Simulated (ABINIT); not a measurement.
# Ca3BiN (Pm-3m): G0W0 with ABINIT, start to end, part 2 of 3

Wanted: ground state, empty states, screening and self-energy for Ca3BiN (Pm-3m).

ABINIT 10.8.3; LDA and many-body steps on it, plane waves. Known limits of the many-body steps: not at the basis limit; model gap, bands may invert with spin-orbit coupling; screening runs away on this mesh; no spin-orbit coupling; coarse k mesh.

So far. Step 2 (Ground state): The gap is direct, at Γ.

**3. Bands along the symmetry lines**

Level of this step: DFT, LDA, plane waves, norm-conserving pseudopotentials (ABINIT).

The cheap functional maps the bands first; the places of the edges decide which points the dearer methods must see.

The input, run.abi:

```
acell 3*1.0 Angstrom
rprim 
  4.888400000000 0.000000000000 0.000000000000
  0.000000000000 4.888400000000 0.000000000000
  0.000000000000 0.000000000000 4.888400000000
ntypat 3
znucl 20 83 7
natom 5
typat 1 1 1 2 3
xred 
  0.000000000000 0.500000000000 0.500000000000
  0.500000000000 0.000000000000 0.500000000000
  0.500000000000 0.500000000000 0.000000000000
  0.000000000000 0.000000000000 0.000000000000
  0.500000000000 0.500000000000 0.500000000000
pp_dirpath "pseudos"
pseudos "Ca.upf, Bi.upf, N.upf"
ecut 36
iscf -2
irdden 1
kptopt 0
nkpt 50
kpt 
  0.00000000 0.00000000 0.00000000
  0.00000000 0.06250000 0.00000000
  0.00000000 0.12500000 0.00000000
  0.00000000 0.18750000 0.00000000
  0.00000000 0.25000000 0.00000000
  0.00000000 0.31250000 0.00000000
  0.00000000 0.37500000 0.00000000
  0.00000000 0.43750000 0.00000000
  0.00000000 0.50000000 0.00000000
  0.06250000 0.50000000 0.00000000
  0.12500000 0.50000000 0.00000000
  0.18750000 0.50000000 0.00000000
  0.25000000 0.50000000 0.00000000
  0.31250000 0.50000000 0.00000000
  0.37500000 0.50000000 0.00000000
  0.43750000 0.50000000 0.00000000
  0.50000000 0.50000000 0.00000000
  0.43750000 0.43750000 0.00000000
  0.37500000 0.37500000 0.00000000
  0.31250000 0.31250000 0.00000000
  0.25000000 0.25000000 0.00000000
  0.18750000 0.18750000 0.00000000
  0.12500000 0.12500000 0.00000000
  0.06250000 0.06250000 0.00000000
  0.00000000 0.00000000 0.00000000
  0.06250000 0.06250000 0.06250000
  0.12500000 0.12500000 0.12500000
  0.18750000 0.18750000 0.18750000
  0.25000000 0.25000000 0.25000000
  0.31250000 0.31250000 0.31250000
  0.37500000 0.37500000 0.37500000
  0.43750000 0.43750000 0.43750000
  0.50000000 0.50000000 0.50000000
  0.43750000 0.50000000 0.43750000
  0.37500000 0.50000000 0.37500000
  0.31250000 0.50000000 0.31250000
  0.25000000 0.50000000 0.25000000
  0.18750000 0.50000000 0.18750000
  0.12500000 0.50000000 0.12500000
  0.06250000 0.50000000 0.06250000
  0.00000000 0.50000000 0.00000000
  0.50000000 0.50000000 0.50000000
  0.50000000 0.50000000 0.43750000
  0.50000000 0.50000000 0.37500000
  0.50000000 0.50000000 0.31250000
  0.50000000 0.50000000 0.25000000
  0.50000000 0.50000000 0.18750000
  0.50000000 0.50000000 0.12500000
  0.50000000 0.50000000 0.06250000
  0.50000000 0.50000000 0.00000000
istwfk *1
nband 36
nbdbuf 2
tolwfr 1e-08
nstep 40
prtwf 0
prtvol 0
indata_prefix "in"
outdata_prefix "out"
tmpdata_prefix "tmp"
```

Launch:

```bash
> OMP_NUM_THREADS=1 mpirun -n 4 abinit run.abi > log
```

Numbers of over 12 decimals in the logs are rounded to 6 here.

The log of the run:

```text
.Version 10.8.3 of ABINIT. v10.8.2 released Aug 2026.

 Symmetries : space group Pm -3 m (#221); Bravais cP (primitive cubic)
[... echo of the input left out ...]
== DATASET  1 ==================================================================
-   mpi_nproc: 4, omp_nthreads: 1 (-1 if OMP is not activated)

--- !DatasetInfo
iteration_state: {dtset: 1, }
dimensions: {natom: 5, nkpt: 50, mband: 36, nsppol: 1, nspinor: 1, nspden: 1, mpw: 8217, }
cutoff_energies: {ecut:  36.0, pawecutdg:  -1.0, }
electrons: {nelect:   5.80000000E+01, charge:   0.00000000E+00, occopt:   1.00000000E+00, tsmear:   1.00000000E-02, }

 Real(R)+Recip(G) space primitive vectors, cartesian coordinates (Bohr,Bohr^-1):
 R(1)=  9.2377372  0.0000000  0.0000000  G(1)=  0.1082516  0.0000000  0.0000000
 R(2)=  0.0000000  9.2377372  0.0000000  G(2)=  0.0000000  0.1082516  0.0000000
 R(3)=  0.0000000  0.0000000  9.2377372  G(3)=  0.0000000  0.0000000  0.1082516
 Unit cell volume ucvol=  7.8830959E+02 bohr^3
 Angles (23,13,12)=  9.00000000E+01  9.00000000E+01  9.00000000E+01 degrees

 getcut: wavevector=  0.0000  0.0000  0.0000  ngfft=  50  50  50
         ecut(hartree)=     36.000   => boxcut(ratio)=   2.00396

--- Pseudopotential description ------------------------------------------------
- Ca Generated using ONCVPSP code by D. R. Hamann
- 20.00000  10.00000  180309                  znucl, zion, pspdat
12 -1012 2 -1 1724                            pspcod,pspxc,lmax,lloc,mmax
     nproj     2     2     2
  pspatm : epsatm=   12.51424511
         --- l  ekb(1:nproj) -->
             0   10.026170    0.975458
             1    2.942990    0.445396
             2   -3.490458   -1.115963
 pspatm: atomic psp has been read  and splines computed

- Bi Generated using ONCVPSP code by D. R. Hamann
- 83.00000  23.00000  180309                  znucl, zion, pspdat
12 -1012 2 -1 1454                            pspcod,pspxc,lmax,lloc,mmax
     nproj     2     2     2
  pspatm : epsatm=   28.50282335
         --- l  ekb(1:nproj) -->
[...]
pspatm: atomic psp has been read  and splines computed

- N Generated using ONCVPSP code by D. R. Hamann
-  7.00000   5.00000  180309                  znucl, zion, pspdat
12 -1012 1 -1 1058                            pspcod,pspxc,lmax,lloc,mmax
     nproj     2     2     0
  pspatm : epsatm=    5.30777321
         --- l  ekb(1:nproj) -->
[...]
pspatm: atomic psp has been read  and splines computed

--------------------------------------------------------------------------------

================================================================================
 prteigrs : about to open file out_EIG
 Non-SCF case, kpt    1 (  0.00000  0.00000  0.00000), residuals and eigenvalues=
  6.43E-09  1.32E-09  3.15E-09  5.82E-09  8.03E-09  4.24E-09  6.64E-09  5.35E-09
  3.65E-09  9.66E-09  6.51E-09  8.22E-09  2.40E-09  2.75E-09  9.62E-09  3.77E-09
[...]
4.21E-09  6.31E-09  9.31E-09  1.45E-04
[...]
Non-SCF case, kpt   49 (  0.50000  0.50000  0.06250), residuals and eigenvalues=
[...]
Non-SCF case, kpt   50 (  0.50000  0.50000  0.00000), residuals and eigenvalues=
[...]
1.3381E-01  1.9950E-01  1.9950E-01  2.0258E-01  2.0638E-01  3.3272E-01
  3.5375E-01  3.5375E-01  3.6085E-01  3.6085E-01  3.6883E-01  4.0142E-01

--- !ResultsGS
iteration_state: {dtset: 1, }
comment   : Summary of ground state results
lattice_vectors:
- [  9.2377372,   0.0000000,   0.0000000, ]
- [  0.0000000,   9.2377372,   0.0000000, ]
- [  0.0000000,   0.0000000,   9.2377372, ]
lattice_lengths: [   9.23774,    9.23774,    9.23774, ]
lattice_angles: [ 90.000,  90.000,  90.000, ] # degrees, (23, 13, 12)
lattice_volume:   7.8830959E+02
convergence: {deltae:  0.000E+00, res2:  0.000E+00, residm:  9.984E-09, diffor:  0.000E+00, }
etotal    :  -3.58775565E+02
entropy   :   0.00000000E+00
fermie    :   2.57885090E-01
cartesian_stress_tensor: null
pressure_GPa: null
xred      :
- [  0.0000E+00,   5.0000E-01,   5.0000E-01, Ca]
- [  5.0000E-01,   0.0000E+00,   5.0000E-01, Ca]
- [  5.0000E-01,   5.0000E-01,   0.0000E+00, Ca]
- [  0.0000E+00,   0.0000E+00,   0.0000E+00, Bi]
- [  5.0000E-01,   5.0000E-01,   5.0000E-01,  N]
cartesian_forces: null
force_length_stats: {min: null, max: null, mean: null, }

 Integrated electronic density in atomic spheres:
 ------------------------------------------------
 Atom  Sphere_radius  Integrated_density
[...]
================================================================================

 ----iterations are completed or convergence reached----

 Mean square residual over all n,k,spin=   59.084E-10; max=  99.835E-10
 reduced coordinates (array xred) for    5 atoms
[...]
0.000000000000      0.000000000000      0.000000000000
       0.500000000000      0.500000000000      0.500000000000

 cartesian coordinates (angstrom) at end:
[...]
length scales=  1.889726125908  1.889726125908  1.889726125908 bohr
              =  1.000000000000  1.000000000000  1.000000000000 angstroms
 prteigrs : about to open file out_EIG
 Eigenvalues (hartree) for nkpt=  50  k points:
 kpt#   1, nband= 36, wtk=  1.00000, kpt=  0.0000  0.0000  0.0000 (reduced coord)
[...]
kpt#   2, nband= 36, wtk=  1.00000, kpt=  0.0000  0.0625  0.0000 (reduced coord)
[...]
kpt#   3, nband= 36, wtk=  1.00000, kpt=  0.0000  0.1250  0.0000 (reduced coord)
[...]
kpt#  49, nband= 36, wtk=  1.00000, kpt=  0.5000  0.5000  0.0625 (reduced coord)
[...]
0.36139    0.36139    0.36988    0.39970
 kpt#  50, nband= 36, wtk=  1.00000, kpt=  0.5000  0.5000  0.0000 (reduced coord)
[...]
-0.53019   -0.53019   -0.52627   -0.52343   -0.51689   -0.16324   -0.11616    0.13381
   0.13381    0.19950    0.19950    0.20258    0.20638    0.33272    0.35375    0.35375
   0.36085    0.36085    0.36883    0.40142

== END DATASET(S) ==============================================================
================================================================================

 -outvars: echo values of variables after computation  --------
            nband          36
             nkpt          50
          spgroup         221
 [... the other variables as echoed above ...]

 Calculation completed.
```

It took 90 s on 4 MPI ranks of Arm Neoverse V2, shared host; peak memory 0.52 GiB; 6 min of CPU time.

Numbers from this step:

```
gap                        : 0.3380 eV
k of the valence top       : 0, 0, 0
k of the conduction bottom : 0, 0, 0
least direct gap           : 0.3380 eV
```

The gap is 0.338 eV, as in the run before at this level.

Electronic bands along the path, in eV, zero at the top of the highest filled band:

| point | band 26 | band 27 | band 28 | band 29 | band 30 | band 31 | band 32 | band 33 |
| --- | --- | --- | --- | --- | --- | --- | --- | --- |
| Γ | -1.51 | 0.00 | 0.00 | 0.00 | 0.34 | 0.34 | 0.88 | 1.43 |
| halfway | -1.48 | -1.48 | -0.67 | -0.67 | 0.76 | 1.06 | 1.62 | 2.51 |
| X | -1.27 | -1.27 | -1.27 | -1.27 | 1.40 | 1.92 | 1.93 | 2.74 |
| halfway | -1.58 | -1.45 | -1.39 | -1.34 | 1.91 | 2.24 | 2.71 | 2.77 |
| M | -1.59 | -1.59 | -1.51 | -1.40 | 2.04 | 2.61 | 2.61 | 2.80 |
| halfway | -1.68 | -1.49 | -1.04 | -0.98 | 1.27 | 1.92 | 2.05 | 2.33 |
| Γ | -1.51 | 0.00 | 0.00 | 0.00 | 0.34 | 0.34 | 0.88 | 1.43 |
| halfway | -2.45 | -1.51 | -1.33 | -1.33 | 1.93 | 1.93 | 2.41 | 2.84 |
| R | -2.78 | -2.04 | -2.04 | -2.04 | 1.93 | 1.93 | 1.93 | 3.16 |
| halfway | -2.08 | -1.75 | -1.56 | -1.51 | 2.28 | 2.45 | 2.52 | 2.67 |
| X | -1.27 | -1.27 | -1.27 | -1.27 | 1.40 | 1.92 | 1.93 | 2.74 |
| jump to R | -2.78 | -2.04 | -2.04 | -2.04 | 1.93 | 1.93 | 1.93 | 3.16 |
| halfway | -2.20 | -1.79 | -1.79 | -1.75 | 2.07 | 2.33 | 2.33 | 2.99 |
| M | -1.59 | -1.59 | -1.51 | -1.40 | 2.04 | 2.61 | 2.61 | 2.80 |

**4. Empty states on the mesh, 2×2×2 mesh, 116 bands**

The sums over transitions need many empty states on a uniform mesh; this step solves for them.

The input, run.abi:

```
acell 3*1.0 Angstrom
rprim 
  4.888400000000 0.000000000000 0.000000000000
  0.000000000000 4.888400000000 0.000000000000
  0.000000000000 0.000000000000 4.888400000000
ntypat 3
znucl 20 83 7
natom 5
typat 1 1 1 2 3
xred 
  0.000000000000 0.500000000000 0.500000000000
  0.500000000000 0.000000000000 0.500000000000
  0.500000000000 0.500000000000 0.000000000000
  0.000000000000 0.000000000000 0.000000000000
  0.500000000000 0.500000000000 0.500000000000
pp_dirpath "pseudos"
pseudos "Ca.upf, Bi.upf, N.upf"
ecut 36
ngkpt 2 2 2
nshiftk 1
shiftk 0 0 0
kptopt 1
chksymbreak 0
iscf -2
irdden 1
istwfk *1
nband 116
nbdbuf 10
tolwfr 1e-09
nstep 60
prtvol 0
indata_prefix "in"
outdata_prefix "out"
tmpdata_prefix "tmp"
```

The log of the run:

```text
.Version 10.8.3 of ABINIT. v10.8.2 released Aug 2026.

 Symmetries : space group Pm -3 m (#221); Bravais cP (primitive cubic)
[... echo of the input left out ...]
== DATASET  1 ==================================================================
-   mpi_nproc: 4, omp_nthreads: 1 (-1 if OMP is not activated)

--- !DatasetInfo
iteration_state: {dtset: 1, }
dimensions: {natom: 5, nkpt: 4, mband: 116, nsppol: 1, nspinor: 1, nspden: 1, mpw: 8217, }
cutoff_energies: {ecut:  36.0, pawecutdg:  -1.0, }
electrons: {nelect:   5.80000000E+01, charge:   0.00000000E+00, occopt:   1.00000000E+00, tsmear:   1.00000000E-02, }

 Real(R)+Recip(G) space primitive vectors, cartesian coordinates (Bohr,Bohr^-1):
 R(1)=  9.2377372  0.0000000  0.0000000  G(1)=  0.1082516  0.0000000  0.0000000
 R(2)=  0.0000000  9.2377372  0.0000000  G(2)=  0.0000000  0.1082516  0.0000000
 R(3)=  0.0000000  0.0000000  9.2377372  G(3)=  0.0000000  0.0000000  0.1082516
 Unit cell volume ucvol=  7.8830959E+02 bohr^3
 Angles (23,13,12)=  9.00000000E+01  9.00000000E+01  9.00000000E+01 degrees

 getcut: wavevector=  0.0000  0.0000  0.0000  ngfft=  50  50  50
         ecut(hartree)=     36.000   => boxcut(ratio)=   2.00396

--- Pseudopotential description ------------------------------------------------
- Ca Generated using ONCVPSP code by D. R. Hamann
- 20.00000  10.00000  180309                  znucl, zion, pspdat
12 -1012 2 -1 1724                            pspcod,pspxc,lmax,lloc,mmax
     nproj     2     2     2
  pspatm : epsatm=   12.51424511
         --- l  ekb(1:nproj) -->
             0   10.026170    0.975458
             1    2.942990    0.445396
             2   -3.490458   -1.115963
 pspatm: atomic psp has been read  and splines computed

- Bi Generated using ONCVPSP code by D. R. Hamann
- 83.00000  23.00000  180309                  znucl, zion, pspdat
12 -1012 2 -1 1454                            pspcod,pspxc,lmax,lloc,mmax
     nproj     2     2     2
  pspatm : epsatm=   28.50282335
         --- l  ekb(1:nproj) -->
[...]
pspatm: atomic psp has been read  and splines computed

- N Generated using ONCVPSP code by D. R. Hamann
-  7.00000   5.00000  180309                  znucl, zion, pspdat
12 -1012 1 -1 1058                            pspcod,pspxc,lmax,lloc,mmax
     nproj     2     2     0
  pspatm : epsatm=    5.30777321
         --- l  ekb(1:nproj) -->
[...]
pspatm: atomic psp has been read  and splines computed

--------------------------------------------------------------------------------

================================================================================
 prteigrs : about to open file out_EIG
 Non-SCF case, kpt    1 (  0.00000  0.00000  0.00000), residuals and eigenvalues=
  4.08E-10  2.67E-10  4.19E-10  4.29E-10  7.75E-10  4.96E-10  9.41E-10  2.14E-10
  3.79E-10  5.11E-10  4.51E-10  6.48E-10  2.21E-10  4.12E-10  8.89E-10  1.78E-10
  3.67E-10  7.71E-10  1.85E-10  4.46E-10  9.62E-10  3.09E-10  8.29E-10  1.88E-10
[...]
6.28E-06  3.03E-05  6.34E-05  6.01E-04
 -5.3496E+00 -3.0688E+00 -3.0688E+00 -3.0688E+00 -1.2180E+00 -1.2152E+00
 -1.2152E+00 -5.4368E-01 -5.4368E-01 -5.4368E-01 -5.4351E-01 -5.4351E-01
 -5.3631E-01 -5.3631E-01 -5.3631E-01 -5.3076E-01 -5.3076E-01 -5.3076E-01
[...]
1.3973E+00  1.3973E+00  1.3973E+00  1.4048E+00  1.4048E+00  1.4427E+00
  1.4877E+00  1.4877E+00  1.4877E+00  1.5646E+00  1.5646E+00  1.5646E+00
  1.6089E+00  1.6129E+00
 prteigrs : prtvol=0 or 1, do not print more k-points.

--- !ResultsGS
iteration_state: {dtset: 1, }
comment   : Summary of ground state results
lattice_vectors:
- [  9.2377372,   0.0000000,   0.0000000, ]
- [  0.0000000,   9.2377372,   0.0000000, ]
- [  0.0000000,   0.0000000,   9.2377372, ]
lattice_lengths: [   9.23774,    9.23774,    9.23774, ]
lattice_angles: [ 90.000,  90.000,  90.000, ] # degrees, (23, 13, 12)
lattice_volume:   7.8830959E+02
convergence: {deltae:  0.000E+00, res2:  0.000E+00, residm:  9.978E-10, diffor:  0.000E+00, }
etotal    :  -3.58775565E+02
entropy   :   0.00000000E+00
fermie    :   2.57885090E-01
cartesian_stress_tensor: null
pressure_GPa: null
xred      :
- [  0.0000E+00,   5.0000E-01,   5.0000E-01, Ca]
- [  5.0000E-01,   0.0000E+00,   5.0000E-01, Ca]
- [  5.0000E-01,   5.0000E-01,   0.0000E+00, Ca]
- [  0.0000E+00,   0.0000E+00,   0.0000E+00, Bi]
- [  5.0000E-01,   5.0000E-01,   5.0000E-01,  N]
cartesian_forces: null
force_length_stats: {min: null, max: null, mean: null, }

 Integrated electronic density in atomic spheres:
 ------------------------------------------------
 Atom  Sphere_radius  Integrated_density
[...]
================================================================================

 ----iterations are completed or convergence reached----

 Mean square residual over all n,k,spin=   49.847E-11; max=  99.780E-11
 reduced coordinates (array xred) for    5 atoms
[...]
0.000000000000      0.000000000000      0.000000000000
       0.500000000000      0.500000000000      0.500000000000

 cartesian coordinates (angstrom) at end:
    1      0.000000     2.444200     2.444200
    2      2.444200     0.000000     2.444200
    3      2.444200     2.444200     0.000000
    4      0.000000     0.000000     0.000000
    5      2.444200     2.444200     2.444200
 length scales=  1.889726125908  1.889726125908  1.889726125908 bohr
              =  1.000000000000  1.000000000000  1.000000000000 angstroms
 prteigrs : about to open file out_EIG
 Eigenvalues (hartree) for nkpt=   4  k points:
 kpt#   1, nband=116, wtk=  0.12500, kpt=  0.0000  0.0000  0.0000 (reduced coord)
[...]
1.31632    1.31632    1.37866    1.37866    1.37866    1.38073    1.39725    1.39725
   1.39725    1.40482    1.40482    1.44275    1.48767    1.48767    1.48767    1.56460
   1.56461    1.56463    1.60894    1.61289
 prteigrs : prtvol=0 or 1, do not print more k-points.

== END DATASET(S) ==============================================================
================================================================================

 -outvars: echo values of variables after computation  --------
            nband         116
             nkpt           4
          spgroup         221
 [... the other variables as echoed above ...]

 Calculation completed.
```

Run time: 30 s. Hardware: 4 MPI ranks; peak memory 0.39 GiB.

Numbers from this step:

```
gap                                                           : 0.3380 eV
k of the valence top                                          : 0, 0, 0
k of the conduction bottom                                    : 0, 0, 0
least direct gap                                              : 0.3380 eV
k points computed                                             : 4
lowest point of the top converged band, above the valence top : 31.21 eV
```

On this mesh the gap is 0.338 eV.

**5. Screening, 2×2×2 mesh, 106 bands, screening to 106.1 eV**

The RPA dielectric matrix is built and inverted for each q.

This step: RPA screening on LDA, plane waves, norm-conserving pseudopotentials.

Changes to run.abi since step 4:

```diff
@@ -23,10 +23,11 @@
 chksymbreak 0
-iscf -2
-irdden 1
 istwfk *1
-nband 116
-nbdbuf 10
-tolwfr 1e-09
-nstep 60
-prtvol 0
+occopt 1
+irdwfk 1
+optdriver 3
+nband 106
+ecuteps 3.9
+inclvkb 2
+awtr 1
+symchi 1
 indata_prefix "in"
```

The log of the run:

```text
.Version 10.8.3 of ABINIT. v10.8.2 released Aug 2026.

 Symmetries : space group Pm -3 m (#221); Bravais cP (primitive cubic)
[... echo of the input left out ...]
== DATASET  1 ==================================================================
-   mpi_nproc: 4, omp_nthreads: 1 (-1 if OMP is not activated)

--- !DatasetInfo
iteration_state: {dtset: 1, }
dimensions: {natom: 5, nkpt: 4, mband: 106, nsppol: 1, nspinor: 1, nspden: 1, mpw: 8217, }
cutoff_energies: {ecut:  36.0, pawecutdg:  -1.0, }
electrons: {nelect:   5.80000000E+01, charge:   0.00000000E+00, occopt:   1.00000000E+00, tsmear:   1.00000000E-02, }

 SCREENING: Calculation of the susceptibility and dielectric matrices

 Based on a program developped by R.W. Godby, V. Olevano, G. Onida, and L. Reining.
 Incorporated in ABINIT by V. Olevano, G.-M. Rignanese, and M. Torrent.
.Using double precision arithmetic ; gwpc =  8

[... cell and pseudopotentials left out ...]
--------------------------------------------------------------------------------

 ==== K-mesh for the wavefunctions ====
 Number of points in the irreducible wedge :     4
[... list of points left out ...]
 Together with 48 symmetry operations and time-reversal symmetry
 yields     8 points in the full Brillouin Zone.

 ==== Q-mesh for the screening function ====
 Number of points in the irreducible wedge :     4
[... list of points left out ...]
 Together with 48 symmetry operations and time-reversal symmetry
 yields     8 points in the full Brillouin Zone.

 setmesh: FFT mesh size selected  =    36x   36x   36
          total number of points  =        46656

 vcoul_init : cutoff-mode = AUXILIARY_FUNCTION
 q-points for optical limit:   1
     1)      0.000010    0.000020    0.000030

- screening: taking advantage of time-reversal symmetry
- Maximum band index for partially occupied states nbvw = 29
- Remaining bands to be divided among processors   nbcw = 77
- Number of bands treated by each node ~19

 Number of electrons calculated from density =   58.0000; Expected =   58.0000
 average of density, n =  0.073575
 r_s =    1.4804
 omega_plasma =   26.1650 [eV]

 calculating chi0 at frequencies [eV] :
  1    0.000000E+00    0.000000E+00
  2    0.000000E+00    2.616503E+01

--------------------------------------------------------------------------------
  q-point number  1        q = ( 0.000000, 0.000000, 0.000000) [r.l.u.]
--------------------------------------------------------------------------------
[... chi0 elements left out ...]
 For q-point:  0.000010 0.000020 0.000030
  dielectric constant = 300.7582
  dielectric constant without local fields = 356.0837

  Average fulfillment of the sum rule on Im[epsilon] for q-point    1 :     49.82  [%]
[... wings left out ...]
  q-point number  2        q = ( 0.500000, 0.000000, 0.000000) [r.l.u.]
--------------------------------------------------------------------------------
[... chi0 elements left out ...]
  Average fulfillment of the sum rule on Im[epsilon] for q-point    2 :     57.46  [%]

 [... 2 further q-points ...]
```

The job ended after 23 s (4 MPI ranks; peak memory 1.2 GiB).

This step gave:

```yaml
eps_infinity_with_local_fields_on_this_mesh_along_the_program_s_q_direction: 300.8
the_same_without_local_fields: 356.1
plasma_frequency: 26.16 eV
plane_waves_in_the_screening_matrix: 257
```

Local fields lower ε∞ by 16 %. The value itself is an artefact of the mesh, where one narrow direct gap carries too much weight.

(Part 2 of 3 ends here.)

[Paths, hosts, dates, memory and timing lines, banners, echoed tables and standing remarks are left out of the program output.]

[Logs are printed without paths, hosts, clocks, repeated set-up lines and the standing remarks that a program may print on its own settings, such as how far it seeks lower states.]

[Runs of the session that timed out or met a known fault of the program may be left out.]

[Hosts, paths, dates, database ids (printed as entryN), source tags and the programs' standing remarks are cut or masked in the printed files.]

[G0W0 gaps are taken among the corrected bands and points alone; a level outside them can change the order at an edge.]

[Where the unnamed code stands beside ABINIT at settings called matched, ABINIT's density can come from a denser mesh and the files from another edition; pairs whose starting gaps differed by over 0.03 eV were left out, so agreement reads better than it is.]
